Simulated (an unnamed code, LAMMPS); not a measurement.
# Molecular dynamics of a frame of liquid (Na,Li)Cl from 1000 K, run at 300 K (140 atoms)

Aim: follow a frame of liquid (Na,Li)Cl from 1000 K, run at 300 K (140 atoms) for a short time with forces from DFT, then look at structure and electrons in the last frame.

Calculated with the unnamed code; Kohn-Sham DFT, LDA, PAW (set soft_2), plane waves.

## 1. The starting structure

The cell holds 140 atoms: 41 Na, 29 Li and 70 Cl. Its edges and angles: a = 15.511 Å, b = 15.511 Å, c = 15.511 Å, α = 90.0°, β = 90.0°, γ = 90.0°. 140 atoms (41 Na, 29 Li, 70 Cl) placed at random at 1.61 g/cm³, melted at 1800 K for 10 ps at fixed volume with the Lennard-Jones and Coulomb ion parameters for SPC/E (Joung and Cheatham, J. Phys. Chem. B 112, 9020 (2008)), full charges. Snapshot at the end of a hold of 20 ps at 1000 K and fixed volume.

Before any run, some limits are plain. The network of bonds at the start is that of the classical potential that made the cell, and needn't be the one that DFT or experiment would give. The cell was made at 1000 K but the dynamics is set to 300 K: the trajectory isn't one at 1000 K. The ion parameters were fitted for water, not for melts, so the starting structure of this cell may lie well off the real melt's. Only the Γ point is sampled, in a cell whose shortest periodic width is 16 Å.

## 2. The classical run that made the cell

A classical potential makes the cell.

This step: classical MD, Lennard-Jones and Coulomb ion parameters for SPC/E (Joung and Cheatham, J. Phys. Chem. B 112, 9020 (2008)), full charges (LAMMPS 22 Jul 2025 - Update 4).

in.lmp reads:

```
# melt-quench of Na41Li29Cl70
units metal
atom_style charge
boundary p p p
region box block 0 15.5115 0 15.5115 0 15.5115
create_box 3 box
mass 1 22.9898   # Na
mass 2 6.9400   # Li
mass 3 35.4500   # Cl
create_atoms 1 random 41 7983 NULL overlap 2.15 maxtry 2000
create_atoms 2 random 29 7990 NULL overlap 2.15 maxtry 2000
create_atoms 3 random 70 7997 NULL overlap 2.15 maxtry 2000
pair_style lj/cut/coul/long 9.0
pair_modify mix arithmetic tail yes
pair_coeff 1 1 0.015292 2.1595   # Na
pair_coeff 2 2 0.014602 1.4094   # Li
pair_coeff 3 3 0.000554 4.8305   # Cl
set type 1 charge 1
set type 2 charge 1
set type 3 charge -1
kspace_style pppm 1.0e-4
neigh_modify delay 0 every 1 check yes
thermo_style custom step time temp pe press density
thermo_modify norm yes
timestep 0.002
thermo 100
min_style cg
minimize 1e-4 1e-4 200 2000
reset_timestep 0
velocity all create 1800 7984 mom yes dist gaussian
fix lim all nve/limit 0.05
fix lan all langevin 1800 1800 0.2 7985 zero yes
thermo 500
run 1000 post no
# [... 10 lines left out ...]
compute msd all msd com yes
thermo 2500
fix md all nvt temp 1000 1000 0.2
run 10000 post no
print "== T1000: mean square displacement over the hold $(c_msd[4]:%.2f) A^2"
unfix md
uncompute msd
write_dump all custom T1000.dump id type xs ys zs modify sort id
```

The run is started by

```
$ lmp -in in.lmp -log none -nocite
```

Numbers of over 12 decimals in the logs are rounded to 6 here.

Log:

```text
LAMMPS (22 Jul 2025 - Update 4)
Created orthogonal box = (0 0 0) to (15.5115 15.5115 15.5115)
Created 41 atoms
Created 29 atoms
Created 70 atoms
PPPM initialization ...
  G vector (1/distance) = 0.32013212
  grid = 12 12 12
  estimated relative force accuracy = 4.5306826e-05
   Step          Time           Temp          PotEng         Press         Density
         0   0              0              1.6274667      710817.29      1.6130084
        98   0.196          0             -4.0912424     -1690.8888      1.6130084
Minimization stats:
  Stopping criterion = energy tolerance
  Energy initial, next-to-last, final =
      1.62746672611418  -4.09084538268552  -4.09124244181864
  Force two-norm initial, final = 534.26101 0.75151444
  Iterations, force evaluations = 98 113
   Step          Time           Temp          PotEng         Press         Density
[... 8 lines left out ...]
      3332   6.664          1786.5929     -3.8801061      22529.058      1.6130084
      4165   8.33           1727.6987     -3.8661729      31503.225      1.6130084
      4998   9.996          1955.009      -3.9064523      22170.66       1.6130084
      5831   11.662         1673.4634     -3.8742162      27677.461      1.6130084
[... 1 line left out ...]
   Step          Time           Temp          PotEng         Press         Density
[... 5 lines left out ...]
   Step          Time           Temp          PotEng         Press         Density
[... 2 lines left out ...]
     12500   25             1035.0958     -3.963962       16390.428      1.6130084
     15000   30             912.0431      -4.0056725      8722.2728      1.6130084
     17500   35             1001.2081     -3.9853527      9955.6866      1.6130084
     18500   37             941.79402     -3.9806263      2405.758       1.6130084
== T1000: mean square displacement over the hold 26.42 A^2
```

## 3. Dynamics started at 300 K

A Nosé–Hoover thermostat steers the temperature while disturbing the dynamics little. The time step is 1.0 fs.

input.yaml reads:

```yaml
crystal:
  lattice:
    - [15.5115, 0.0, 0.0]
    - [0.0, 15.5115, 0.0]
    - [0.0, 0.0, 15.5115]
  atoms:
    - { symbol: Na, position: [0.93519, 0.97149, 0.3642] }
    - { symbol: Na, position: [0.74892, 0.47859, 0.15333] }
    - { symbol: Na, position: [0.62087, 0.05262, 0.51842] }
    - { symbol: Na, position: [0.5875, 0.28605, 0.6911] }
    - { symbol: Na, position: [0.5353, 0.05272, 0.2198] }
    - { symbol: Na, position: [0.27978, 0.18043, 0.19753] }
    - { symbol: Na, position: [0.54866, 0.22101, 0.98598] }
    - { symbol: Na, position: [0.44548, 0.79003, 0.87978] }
    - { symbol: Na, position: [0.49445, 0.49973, 0.59246] }
    - { symbol: Na, position: [0.23123, 0.03924, 0.87262] }
    - { symbol: Na, position: [0.68862, 0.06886, 0.74733] }
    - { symbol: Na, position: [0.25048, 0.40084, 0.13666] }
    - { symbol: Na, position: [0.8173, 0.25573, 0.34094] }
    - { symbol: Na, position: [0.10443, 0.1093, 0.01468] }
    - { symbol: Na, position: [0.94111, 0.52131, 0.79125] }
    - { symbol: Na, position: [0.68508, 0.44241, 0.88572] }
    - { symbol: Na, position: [0.66347, 0.67436, 0.5601] }
    - { symbol: Na, position: [0.21025, 0.62685, 0.04561] }
    - { symbol: Na, position: [0.99302, 0.34607, 0.54701] }
    - { symbol: Na, position: [0.27477, 0.32473, 0.52014] }
    - { symbol: Na, position: [0.40955, 0.14984, 0.52255] }
    - { symbol: Na, position: [0.40802, 0.09962, 0.79388] }
    - { symbol: Na, position: [0.26606, 0.8725, 0.18372] }
    - { symbol: Na, position: [0.37004, 0.92468, 0.37603] }
    - { symbol: Na, position: [0.13787, 0.81338, 0.92757] }
    - { symbol: Na, position: [0.30469, 0.32969, 0.81741] }
    - { symbol: Na, position: [0.71045, 0.74744, 0.19438] }
    - { symbol: Na, position: [0.1277, 0.09657, 0.38738] }
    - { symbol: Na, position: [0.88904, 0.13606, 0.52561] }
    - { symbol: Na, position: [0.39508, 0.67958, 0.51308] }
    - { symbol: Na, position: [0.90744, 0.48075, 0.33972] }
    - { symbol: Na, position: [0.78084, 0.26003, 0.03773] }
    [... 102 atom lines left out ...]
    - { symbol: Cl, position: [0.78641, 0.57805, 0.90796] }
    - { symbol: Cl, position: [0.71132, 0.21302, 0.5625] }
    - { symbol: Cl, position: [0.92834, 0.10158, 0.08368] }
    - { symbol: Cl, position: [0.87719, 0.91478, 0.19799] }
    - { symbol: Cl, position: [0.04605, 0.39341, 0.39139] }
    - { symbol: Cl, position: [0.63646, 0.7895, 0.83787] }
kpoints:
  mp_grid: { grid: [1, 1, 1] }
hamiltonian:
  xc: lda
scf:
  occupations: { method: fixed }
output:
  forces: true
md:
  timestep: 1.0
  n_steps: 97
  ensemble: nvt_nose_hoover
  temperature: 300
  initial_velocities: maxwell_boltzmann
  seed: 6932
```

The run is started by

```
$ dft run input.yaml --threads 8 --pin off --max-ram 15872MiB --backend cpu --events-out ev --progress --plain --runs-dir out
```

Log:

```text
Warning: md: disabling space-group detection — thermal motion breaks the input geometry's symmetry, so no spatial operation reduces the k-mesh or symmetrises the density; time reversal is kept, so that k and −k are solved as one point where they differ and the mesh holds both, and exact exchange and, on two spinor components, a DFT+U term hold to it where the run has them: [...]
Engine: dft, x86_64-unknown-linux-gnu
Pseudopotentials: kind: paw
Pseudopotential: Na, paw, valence charge 9, recommended cutoff 420 eV (normal), Na.paw
Pseudopotential: Li, paw, valence charge 3, recommended cutoff 420 eV (normal), Li.paw
Pseudopotential: Cl, paw, valence charge 7, recommended cutoff 420 eV (normal), Cl.paw
Functional definition: SPW92
  exchange = slater_x
  correlation = pw_c
Crystal: 140 atoms, lattice volume = 3732.170 Å³
Basis set: ecut = 420 eV, 72743 PW (Γ)
Bands: 613, of which v1, the nominal top of the filled ones, is band 473 counted from 1 (472 counted from 0)
Symmetry: 1 space group operations
k-points: 1
Non-local potential: Na, projectors of the file, l = 0: 3, l = 1: 2, l = 2: 1
Non-local potential: Li, projectors of the file, l = 0: 3, l = 1: 2, l = 2: 1
Non-local potential: Cl, projectors of the file, l = 0: 2, l = 1: 2, l = 2: 2
PAW form: soft (Blöchl's): semilocal exchange-correlation on the pseudo side does not see the compensation charge
PAW frozen core: Na, regenerated for the run's functional, and the local potential with it (the file was generated under x = pbe(κ = 0.804, μ = 0.219515), c = pbe(β = 0.066725))
PAW frozen core: Cl, regenerated for the run's functional, and the local potential with it (the file was generated under x = pbe(κ = 0.804, μ = 0.219515), c = pbe(β = 0.066725))
PAW one-centre angular grid: Na, 110 points (default); XC on 64 Gauss nodes
PAW one-centre angular grid: Li, 110 points (default); XC on 64 Gauss nodes
PAW one-centre angular grid: Cl, 110 points (default); XC on 64 Gauss nodes
Initial density: superposition of atomic densities (neutral atoms: chi_scale 0, normalization atom), corrected by the library's trained network
Initial wavefunctions: pseudopotential atomic-orbital guess
Functional: x = slater, c = lda
SCF iter   1: F=—  HF=-139286.634449 eV  |F-HF|=—  |Δ(HF+E_count)|=         —  Δρ=6.11e-3  dr2=1.24e0  ethr=1.77e-3  ⟨swp⟩=5.0  Hψ=1666  notcnv=0  defer=133
preconditioner: auto → Resta (q_TF=auto, 2.170 Å⁻¹)  ε∞=2.7  [insulator: Δε(μ)=2.950 eV  Ē_g=10.997 eV  n_scr=618 (ndim 8)  ℏωp=14.4 eV  f_vac=0.154  ε∞_Penn≈2.7]
SCF iter   2: F=—  HF=-139286.099477 eV  |F-HF|=—  |Δ(HF+E_count)|=   5.35e-1  Δρ=2.57e-3  dr2=2.10e-1  ethr=1.31e-4  ⟨swp⟩=2.0  Hψ=1039  notcnv=0  defer=138
SCF iter   3: F=—  HF=-139286.018229 eV  |F-HF|=—  |Δ(HF+E_count)|=   8.12e-2  Δρ=6.12e-4  dr2=1.41e-2  ethr=2.22e-5  ⟨swp⟩=2.0  Hψ=914  notcnv=0  defer=138
SCF iter   4: F=—  HF=-139286.015669 eV  |F-HF|=—  |Δ(HF+E_count)|=   2.56e-3  Δρ=1.04e-4  dr2=6.72e-4  ethr=1.49e-6  ⟨swp⟩=3.0  Hψ=801  notcnv=0  defer=138
SCF iter   5: F=—  HF=-139286.015729 eV  |F-HF|=—  |Δ(HF+E_count)|=   6.02e-5  Δρ=3.80e-5  dr2=7.09e-5  ethr=7.10e-8  ⟨swp⟩=2.0  Hψ=759  notcnv=0  defer=137
SCF iter   6: F=—  HF=-139286.019396 eV  |F-HF|=—  |Δ(HF+E_count)|=   3.67e-3  Δρ=9.20e-6  dr2=5.06e-6  ethr=7.50e-9  ⟨swp⟩=2.0  Hψ=893  notcnv=0  defer=133
SCF iter   7: F=—  HF=-139286.019398 eV  |F-HF|=—  |Δ(HF+E_count)|=   2.07e-6  Δρ=2.06e-6  dr2=2.27e-7  ethr=5.35e-10  ⟨swp⟩=3.0  Hψ=875  notcnv=0  defer=133
SCF iter   8: F=-139286.019399 eV  HF=-139286.019399 eV  |F-HF|=2.61e-8  |Δ(HF+E_count)|=   1.10e-7  Δρ=9.69e-7  dr2=4.62e-8  ethr=1.06e-11  ⟨swp⟩=4.0  Hψ=1598  notcnv=0
SCF 1 converged in 8 iterations: F = -139286.019399 eV  dr2 = 4.62e-8
  greatest PAW one-centre occupation: 1.000 electrons in one spin orbital (limit 2), on the Li atom at site 41 (counted from 0), in its partial waves of l = 0
md step     0: t =     0.00 fs  T =   300.0 K  F+E_penalty+E_count = -139286.01939858 eV  E_kin = 5.390142 eV  conserved = -139280.62925662 eV  (8 SCF iters)
[...]
md step     1: t =     1.00 fs  T =   300.3 K  F+E_penalty+E_count = -139286.02444950 eV  E_kin = 5.395192 eV  conserved = -139280.62925745 eV  (6 SCF iters)
[...]
md step     2: t =     2.00 fs  T =   300.8 K  F+E_penalty+E_count = -139286.03357420 eV  E_kin = 5.404314 eV  conserved = -139280.62925923 eV  (6 SCF iters)
md step     3: t =     3.00 fs  T =   301.5 K  F+E_penalty+E_count = -139286.04672212 eV  E_kin = 5.417454 eV  conserved = -139280.62926303 eV  (6 SCF iters)
md step     4: t =     4.00 fs  T =   302.5 K  F+E_penalty+E_count = -139286.06381397 eV  E_kin = 5.434530 eV  conserved = -139280.62926884 eV  (6 SCF iters)
md step     5: t =     5.00 fs  T =   303.6 K  F+E_penalty+E_count = -139286.08474233 eV  E_kin = 5.455432 eV  conserved = -139280.62927590 eV  (2 SCF iters)
md step     6: t =     6.00 fs  T =   305.0 K  F+E_penalty+E_count = -139286.10937302 eV  E_kin = 5.480024 eV  conserved = -139280.62928285 eV  (2 SCF iters)
md step     7: t =     7.00 fs  T =   306.6 K  F+E_penalty+E_count = -139286.13754706 eV  E_kin = 5.508136 eV  conserved = -139280.62929325 eV  (3 SCF iters)
md step     8: t =     8.00 fs  T =   308.3 K  F+E_penalty+E_count = -139286.16908297 eV  E_kin = 5.539581 eV  conserved = -139280.62930851 eV  (2 SCF iters)
md step     9: t =     9.00 fs  T =   310.2 K  F+E_penalty+E_count = -139286.20377970 eV  E_kin = 5.574155 eV  conserved = -139280.62932500 eV  (2 SCF iters)
md step    10: t =    10.00 fs  T =   312.3 K  F+E_penalty+E_count = -139286.24141923 eV  E_kin = 5.611632 eV  conserved = -139280.62934121 eV  (6 SCF iters)
md step    11: t =    11.00 fs  T =   314.6 K  F+E_penalty+E_count = -139286.28176928 eV  E_kin = 5.651771 eV  conserved = -139280.62935854 eV  (3 SCF iters)
md step    12: t =    12.00 fs  T =   316.9 K  F+E_penalty+E_count = -139286.32458572 eV  E_kin = 5.694318 eV  conserved = -139280.62937727 eV  (2 SCF iters)
md step    13: t =    13.00 fs  T =   319.4 K  F+E_penalty+E_count = -139286.36961464 eV  E_kin = 5.739010 eV  conserved = -139280.62939696 eV  (3 SCF iters)
md step    14: t =    14.00 fs  T =   322.0 K  F+E_penalty+E_count = -139286.41659359 eV  E_kin = 5.785574 eV  conserved = -139280.62941716 eV  (2 SCF iters)
md step    15: t =    15.00 fs  T =   324.7 K  F+E_penalty+E_count = -139286.46525276 eV  E_kin = 5.833730 eV  conserved = -139280.62943593 eV  (2 SCF iters)
md step    16: t =    16.00 fs  T =   327.4 K  F+E_penalty+E_count = -139286.51531550 eV  E_kin = 5.883187 eV  conserved = -139280.62945681 eV  (3 SCF iters)
md step    17: t =    17.00 fs  T =   330.2 K  F+E_penalty+E_count = -139286.56649863 eV  E_kin = 5.933646 eV  conserved = -139280.62948119 eV  (2 SCF iters)
md step    18: t =    18.00 fs  T =   333.1 K  F+E_penalty+E_count = -139286.61851324 eV  E_kin = 5.984809 eV  conserved = -139280.62950604 eV  (2 SCF iters)
md step    19: t =    19.00 fs  T =   336.0 K  F+E_penalty+E_count = -139286.67106576 eV  E_kin = 6.036368 eV  conserved = -139280.62953017 eV  (2 SCF iters)
md step    20: t =    20.00 fs  T =   338.8 K  F+E_penalty+E_count = -139286.72386023 eV  E_kin = 6.088015 eV  conserved = -139280.62955381 eV  (6 SCF iters)
md step    21: t =    21.00 fs  T =   341.7 K  F+E_penalty+E_count = -139286.77660214 eV  E_kin = 6.139437 eV  conserved = -139280.62957904 eV  (3 SCF iters)
md step    22: t =    22.00 fs  T =   344.5 K  F+E_penalty+E_count = -139286.82900454 eV  E_kin = 6.190335 eV  conserved = -139280.62960366 eV  (2 SCF iters)
md step    23: t =    23.00 fs  T =   347.3 K  F+E_penalty+E_count = -139286.88079641 eV  E_kin = 6.240424 eV  conserved = -139280.62962675 eV  (3 SCF iters)
[...]
md step    90: t =    90.00 fs  T =   463.7 K  F+E_penalty+E_count = -139290.26529941 eV  E_kin = 8.331068 eV  conserved = -139280.62965409 eV  (6 SCF iters)
md step    91: t =    91.00 fs  T =   463.8 K  F+E_penalty+E_count = -139290.29849458 eV  E_kin = 8.333316 eV  conserved = -139280.62966201 eV  (3 SCF iters)
md step    92: t =    92.00 fs  T =   464.2 K  F+E_penalty+E_count = -139290.33551073 eV  E_kin = 8.339781 eV  conserved = -139280.62968123 eV  (2 SCF iters)
md step    93: t =    93.00 fs  T =   464.7 K  F+E_penalty+E_count = -139290.37610272 eV  E_kin = 8.350208 eV  conserved = -139280.62970978 eV  (3 SCF iters)
md step    94: t =    94.00 fs  T =   465.5 K  F+E_penalty+E_count = -139290.41987718 eV  E_kin = 8.364193 eV  conserved = -139280.62974470 eV  (2 SCF iters)
md step    95: t =    95.00 fs  T =   466.5 K  F+E_penalty+E_count = -139290.46630700 eV  E_kin = 8.381189 eV  conserved = -139280.62978648 eV  (3 SCF iters)
md step    96: t =    96.00 fs  T =   467.6 K  F+E_penalty+E_count = -139290.51475480 eV  E_kin = 8.400537 eV  conserved = -139280.62983628 eV  (2 SCF iters)
[...]
md step    97: t =    97.00 fs  T =   468.7 K  F+E_penalty+E_count = -139290.56450382 eV  E_kin = 8.421505 eV  conserved = -139280.62988738 eV  (6 SCF iters)
SCF converged after 6 iterations
Free energy (F): -139290.564504 eV
Harris-Foulkes:  -139290.564504 eV  (|F-HF|=2.37e-8)
Internal energy: -139290.564504 eV  (E = F + TS)
E sigma→0 (E₀):  -139290.564504 eV
Fermi energy:    -0.039133 eV
--- Per-component energies (eV) ---
  E_band       = -14533.368192
  E_kinetic    = 16839.103865
  E_local      = -86538.844720  (includes V_loc(G=0)·N_el)
  E_nonlocal   = 5934.350184
  E_hartree    = 31010.823378
  E_xc         = -9274.464016
  E_vxc        = -10924.018173  (∫ρ·V_xc dr)
  E_paw        = -54338.564711  (= ΣΔE_a)
  E_vpaw       = -1865.615481  (= ΣTr[D̂ρ^β])
  E_aug_tail   = 0.006725  (compensation charges beyond the density's cutoff)
  E_ewald      = -42942.086121
  E_core_change = 19.110913  (= ΣΔE_core)
  E_smearing   = -0.000000  (= −TS)
  E_closure    = -0.000000  (closes the sum)
  Σ components = -139290.564504   (vs F -139290.564504, Δ=0.00e0)
--- Forces (eV/Å), atoms counted from 1 ---
  atom   1  Na     0.31159606    -0.27564456     0.17439551
  atom   2  Na     0.00243387     0.15093021    -0.06497801
  atom   3  Na    -0.16988052     0.21916492     0.44814933
  atom   4  Na    -0.09809138    -0.01887600     0.16450939
  atom   5  Na    -0.22957082     0.01282455    -0.04704309
  atom   6  Na     0.24240429    -0.10114606    -0.12393553
  atom   7  Na     0.19345697    -0.39424278     0.38794790
  atom   8  Na    -0.17071561    -0.01102354    -0.26045674
  atom   9  Na     0.17837350     0.14254077     0.09650762
  atom  10  Na     0.04605038    -0.32622294     0.03292740
  atom  11  Na     0.05250805    -0.30294599    -0.07561282
  atom  12  Na     0.29057668     0.16683385     0.19244166
  atom  13  Na     0.02110698     0.07993573    -0.06445499
  atom  14  Na     0.06538780     0.02038887    -0.55908604
[...]
atom 139  Cl     0.28080404     0.16752234     0.01033370
  atom 140  Cl     0.08330445     0.09928893     0.36052532
  max |Σ_I F_I| component: 1.53e-4 eV/Å
--- MD trajectory: 97 steps, t = 0.0 → 97.0 fs ---
  final state: T = 468.7 K   F+E_penalty+E_count = -139290.56450382 eV   E_kin = 8.421505 eV
  conserved energy: peak-to-peak 8.438e-4 eV (6.027e-6 eV/atom) over 97.0 fs
```

Run time: 8 min. Hardware: 8 threads of AMD EPYC 9R45, shared host; peak memory 5.2 GiB; 60 min of CPU time.

The program notes that it switched symmetry off.

Rows from the run:

| time (fs) | T (K) | potential (meV/atom) | conserved (meV/atom) |
| --- | --- | --- | --- |
| 0.0 | 300 | 0.0 | 0.00 |
| 6.0 | 305 | -0.6 | 0.00 |
| 13.0 | 319 | -2.5 | 0.00 |
| 19.0 | 336 | -4.7 | 0.00 |
| 26.0 | 355 | -7.2 | 0.00 |
| 32.0 | 369 | -9.1 | 0.00 |
| 39.0 | 385 | -11.4 | 0.00 |
| 45.0 | 403 | -14.1 | 0.00 |
| 52.0 | 428 | -18.0 | 0.00 |
| 58.0 | 450 | -21.6 | 0.00 |
| 65.0 | 470 | -25.3 | -0.01 |
| 71.0 | 478 | -27.7 | -0.01 |
| 78.0 | 475 | -29.0 | -0.01 |
| 84.0 | 468 | -29.4 | 0.00 |
| 91.0 | 464 | -30.6 | 0.00 |
| 97.0 | 469 | -32.5 | 0.00 |

Mean square displacement from the first frame to the last: Na 0.30 Å², Li 0.44 Å², Cl 0.19 Å².

Table of mean square displacement by time lag:

| time lag (fs) | Cl (Å²) | Li (Å²) | Na (Å²) |
| --- | --- | --- | --- |
| 1.0 | 2.9e-5 | 1.4e-4 | 4.4e-5 |
| 3.0 | 2.6e-4 | 0.00129 | 4.0e-4 |
| 5.0 | 7.2e-4 | 0.00359 | 0.00111 |
| 7.0 | 0.00140 | 0.00702 | 0.00217 |
| 9.0 | 0.00231 | 0.0116 | 0.00359 |
| 11.0 | 0.00345 | 0.0172 | 0.00536 |
| 13.0 | 0.00481 | 0.0239 | 0.00748 |
| 15.0 | 0.00639 | 0.0315 | 0.00995 |
| 17.0 | 0.00819 | 0.0401 | 0.0128 |
| 19.0 | 0.0102 | 0.0495 | 0.0159 |
| 21.0 | 0.0124 | 0.0598 | 0.0194 |
| 23.0 | 0.0148 | 0.0707 | 0.0232 |
| 25.0 | 0.0174 | 0.0822 | 0.0274 |
| 27.0 | 0.0203 | 0.0942 | 0.0318 |
| 29.0 | 0.0232 | 0.107 | 0.0366 |
| 31.0 | 0.0264 | 0.119 | 0.0416 |
| 33.0 | 0.0298 | 0.132 | 0.0470 |
| 35.0 | 0.0333 | 0.145 | 0.0526 |
| 37.0 | 0.0369 | 0.158 | 0.0585 |
| 39.0 | 0.0408 | 0.171 | 0.0647 |
| 41.0 | 0.0447 | 0.184 | 0.0711 |
| 43.0 | 0.0488 | 0.197 | 0.0777 |
| 45.0 | 0.0531 | 0.209 | 0.0846 |
| 47.0 | 0.0574 | 0.222 | 0.0917 |
| 49.0 | 0.0619 | 0.233 | 0.0990 |

Over the second half of 97 fs the temperature averages 462 K, rising from about 437 to 465 K (means over the first and last quarter of that half). The conserved energy stays within 0.0060 meV/atom, peak to peak. From first frame to last Li has the largest mean square displacement, 0.44 Å² at the end; the farthest move is 1.20 Å. The mean temperature of 462 K lies well off the 300 K of the input, so the thermostat hasn't yet brought the run to equilibrium. The run spans 0.10 ps, too short for its means to be equilibrium values.

(Part 1 of 2 ends here.)

[Logs are printed without paths, hosts, clocks, repeated set-up lines and the standing remarks that a program may print on its own settings, such as how far it seeks lower states.]

[Hosts, paths, dates, database ids (printed as entryN), source tags and the programs' standing remarks are cut or masked in the printed files.]
